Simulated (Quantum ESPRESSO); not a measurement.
# Commensurate spirals of MnPt, part 2 of 2

Aim: the energy of flat spin spirals of MnPt that close within a few cells.

Quantum ESPRESSO 7.5; PBE; plane waves with GBRV 1.5 PBE potentials, no spin-orbit coupling, flat spiral in a supercell.

So far, absolute magnetization (μB): step 2 (parallel moments, one cell) 4.29.

### Step 5. One turn in 4 cells along the input cell's b

Neighbouring cells are turned by 90° in the xy plane; the cell holds 8 atoms.

Input file pw.in:

```
&CONTROL
  calculation = 'scf'
  prefix = 'pwscf'
  outdir = './tmp'
  pseudo_dir = './pseudo'
  disk_io = 'nowf'
/
&SYSTEM
  ibrav = 0
  nat = 8
  ntyp = 8
  ecutwfc = 34
  ecutrho = 238
  nbnd = 154
  occupations = 'smearing'
  smearing = 'fd'
  degauss = 0.00734986
  noncolin = .true.
  starting_magnetization(1) = 0.2333
  angle1(1) = 90
  angle2(1) = 0
  starting_magnetization(2) = 0.2333
  angle1(2) = 90
  angle2(2) = 90
  starting_magnetization(3) = 0.2333
  angle1(3) = 90
  angle2(3) = 180
  starting_magnetization(4) = 0.2333
  angle1(4) = 90
  angle2(4) = -90
  starting_magnetization(5) = 0
  starting_magnetization(6) = 0
  starting_magnetization(7) = 0
  starting_magnetization(8) = 0
/
&ELECTRONS
  conv_thr = 8d-08
  electron_maxstep = 150
  mixing_beta = 0.3
/
ATOMIC_SPECIES
Mn1    54.9380 mn_pbe_v1.5.uspp.F.UPF
Mn2    54.9380 mn_pbe_v1.5.uspp.F.UPF
Mn3    54.9380 mn_pbe_v1.5.uspp.F.UPF
Mn4    54.9380 mn_pbe_v1.5.uspp.F.UPF
Pt1   195.0840 pt_pbe_v1.4.uspp.F.UPF
Pt2   195.0840 pt_pbe_v1.4.uspp.F.UPF
Pt3   195.0840 pt_pbe_v1.4.uspp.F.UPF
Pt4   195.0840 pt_pbe_v1.4.uspp.F.UPF
CELL_PARAMETERS angstrom
   2.8300000000    0.0000000000    0.0000000000
   0.0000000000   11.3200000000    0.0000000000
   0.0000000000    0.0000000000    3.6600000000
ATOMIC_POSITIONS crystal
Mn1     0.0000000000    0.0000000000    0.0000000000
Mn2     0.0000000000    0.2500000000    0.0000000000
Mn3     0.0000000000    0.5000000000    0.0000000000
Mn4     0.0000000000    0.7500000000    0.0000000000
Pt1     0.5000000000    0.1250000000    0.5000000000
Pt2     0.5000000000    0.3750000000    0.5000000000
Pt3     0.5000000000    0.6250000000    0.5000000000
Pt4     0.5000000000    0.8750000000    0.5000000000
K_POINTS automatic
6 3 6 0 0 0
```

Command:

```
> OMP_NUM_THREADS=1 mpirun -n 4 pw.x -nk 4 -in pw.in > pw.out
```

Log:

```text
     [... lines left out ...]
Program PWSCF v.7.5 starts
     [... lines left out ...]
     number of atoms/cell      =            8
     [... lines left out ...]
     number of electrons       =       124.00
     number of Kohn-Sham states=          154
     kinetic-energy cutoff     =      34.0000  Ry
     charge density cutoff     =     238.0000  Ry
     scf convergence threshold =      8.0E-08
     [... lines left out ...]
     Noncollinear calculation without spin-orbit
     [... lines left out ...]
      2 Sym. Ops. (no inversion) found
     [... lines left out ...]
     number of k points=    60  Fermi-Dirac smearing, width (Ry)=  0.0073
     [... lines left out ...]
     iteration # 18     ecut=    34.00 Ry     beta= 0.30
     [... lines left out ...]
     atom number    1 relative position :    0.0000   0.0000   0.0000
     [... lines left out ...]
     magnetization :          3.719833   -0.000428    0.000000
     [... lines left out ...]
     atom number    2 relative position :    0.0000   1.0000   0.0000
[...]
magnetization :         -0.000062    3.719665   -0.000000
[...]
atom number    3 relative position :    0.0000   2.0000   0.0000
[...]
magnetization :         -3.719835   -0.000247   -0.000000
[...]
atom number    4 relative position :    0.0000   3.0000   0.0000
[...]
magnetization :          0.000096   -3.719625    0.000000
     [... lines left out ...]
     atom number    5 relative position :    0.5000   0.5000   0.6466
     [... lines left out ...]
     magnetization :          0.143548    0.143540   -0.000000
     [... lines left out ...]
     atom number    6 relative position :    0.5000   1.5000   0.6466
     [... lines left out ...]
     magnetization :         -0.143546    0.143548    0.000000
     [... lines left out ...]
     atom number    7 relative position :    0.5000   2.5000   0.6466
     [... lines left out ...]
     magnetization :         -0.143534   -0.143580   -0.000000
     [... lines left out ...]
     atom number    8 relative position :    0.5000   3.5000   0.6466
     [... lines left out ...]
     magnetization :          0.143545   -0.143584   -0.000000
     [... lines left out ...]
     the Fermi energy is    19.0254 ev
!    total energy              =   -1687.82961179 Ry
     estimated scf accuracy    <       0.00000006 Ry
     smearing contrib. (-TS)   =      -0.01016013 Ry
     [... lines left out ...]
     total magnetization       =     0.00    -0.00    -0.00 Bohr mag/cell
     absolute magnetization    =    16.57 Bohr mag/cell
     convergence has been achieved in  18 iterations
```

Wall time 15 min (4 MPI ranks of Arm Neoverse N1, shared host); peak memory 1.6 GiB.

This step gave:

* smearing term TS: 0.1382 eV
* magnetization: 0, -0.001, 0 μB
* absolute magnetization: 16.57 μB
* final state: non-collinear
* largest moment: 3.720 μB

### Step 6. An input with a fault

As a test, an input with a fault in it is run.

Input file pw.in:

```
&CONTROL
  calculation = 'scf'
  prefix = 'pwscf'
  outdir = './tmp'
  pseudo_dir = './pseudo'
  disk_io = 'nowf'
/
&SYSTEM
  ibrav = 0
  nat = 3
  ntyp = 2
  ecutwfc = 34
  ecutrho = 238
  nbnd = 24
  occupations = 'smearing'
  smearing = 'fd'
  degauss = 0.00734986
  nspin = 2
  starting_magnetization(1) = 0.2333
  starting_magnetization(2) = 0
/
&ELECTRONS
  conv_thr = 2d-08
  electron_maxstep = 100
  mixing_beta = 0.3
/
ATOMIC_SPECIES
Mn     54.9380 mn_pbe_v1.5.uspp.F.UPF
Pt    195.0840 pt_pbe_v1.4.uspp.F.UPF
CELL_PARAMETERS angstrom
   2.8300000000    0.0000000000    0.0000000000
   0.0000000000    2.8300000000    0.0000000000
   0.0000000000    0.0000000000    3.6600000000
ATOMIC_POSITIONS crystal
Mn      0.0000000000    0.0000000000    0.0000000000
Pt      0.5000000000    0.5000000000    0.5000000000
K_POINTS automatic
6 6 6 0 0 0
```

Log:

```text
     [... lines left out ...]
Program PWSCF v.7.5 starts
     Error in routine read_cards (3):
     wrong number of columns in ATOMIC_POSITIONS
 %%%%%%%%%%%%%%%%%%%%%%%%%%%%%%%%%%%%%%%%%%%%%%%%%%%%%%%%%%%%%%%%%%%%%%%%%%%%%%
     stopping ...
```

Wall time 0.54 s (4 MPI ranks); peak memory 0.05 GiB.

The input was rejected at the start.

The program's message: “read_cards (3): wrong number of columns in ATOMIC_POSITIONS”

The fault put into the input: a wrong number of atoms.

### Step 7. E(q)

Spirals:

| q along the reciprocal vector | energy less that at q = 0 (meV a seeded atom) | largest site moment (μB) | typed angles kept | CPU time (s) |
| --- | --- | --- | --- | --- |
| 0 | 0 | 3.731 | yes | 225.3 |
| 0.25 | -104.9 | 3.72 | yes | 3480 |
| 0.3333 | -161.5 | 3.716 | yes | 2001 |
| 0.5 | -226.4 | 3.71 | yes | 736.6 |

Energy less that at q = 0, self-consistent against path:

| path (Å⁻¹) | energy less that at q = 0, self-consistent (meV a seeded atom) |
| --- | --- |
| 0.000 | 0 |
| 0.555 | -105 |
| 0.740 | -161 |
| 1.110 | -226 |

### Step 8. What came out

| Property | Result |
| --- | --- |
| lowest point | q = 0.5 along b*, -226 meV a seeded atom |
| highest point | q = 0, 0 meV a seeded atom |

What this shows: The state at q = 0.5 lies 226 meV a seeded atom under the parallel one, with neighbouring cells opposed. The moment changes by 0.57 % between the spirals. The cell of 4 repeats took 15 times the CPU time of the single cell, though its mesh is shorter in proportion. Here b and b* are vectors of the cell in the input, which need not be the conventional cell, and only this direction was probed. The mesh is coarse, so differences of some ten meV can be noise in a metal. This program evaluates a GGA otherwise when all starting moments share an axis than when they do not, so collinear and canted runs are not quite comparable. Energies are free energies at an electronic temperature of 1160 K, which lowers moments and differences where the moments are itinerant. The cutoff lies under the 40 Ry that these files are usually run at.

[Logs and program files are shortened in this print: banners, set-up blocks, solver, clock and traceback lines can be left out without a mark of their own.]

[Logs are printed without paths, hosts, clocks, repeated set-up lines and the standing remarks that a program may print on its own settings, such as how far it seeks lower states.]

[Hosts, paths, dates, database ids (printed as entryN), source tags and the programs' standing remarks are cut or masked in the printed files.]

[Where a cell is said to come from a database of computed structures, the database is the Materials Project.]
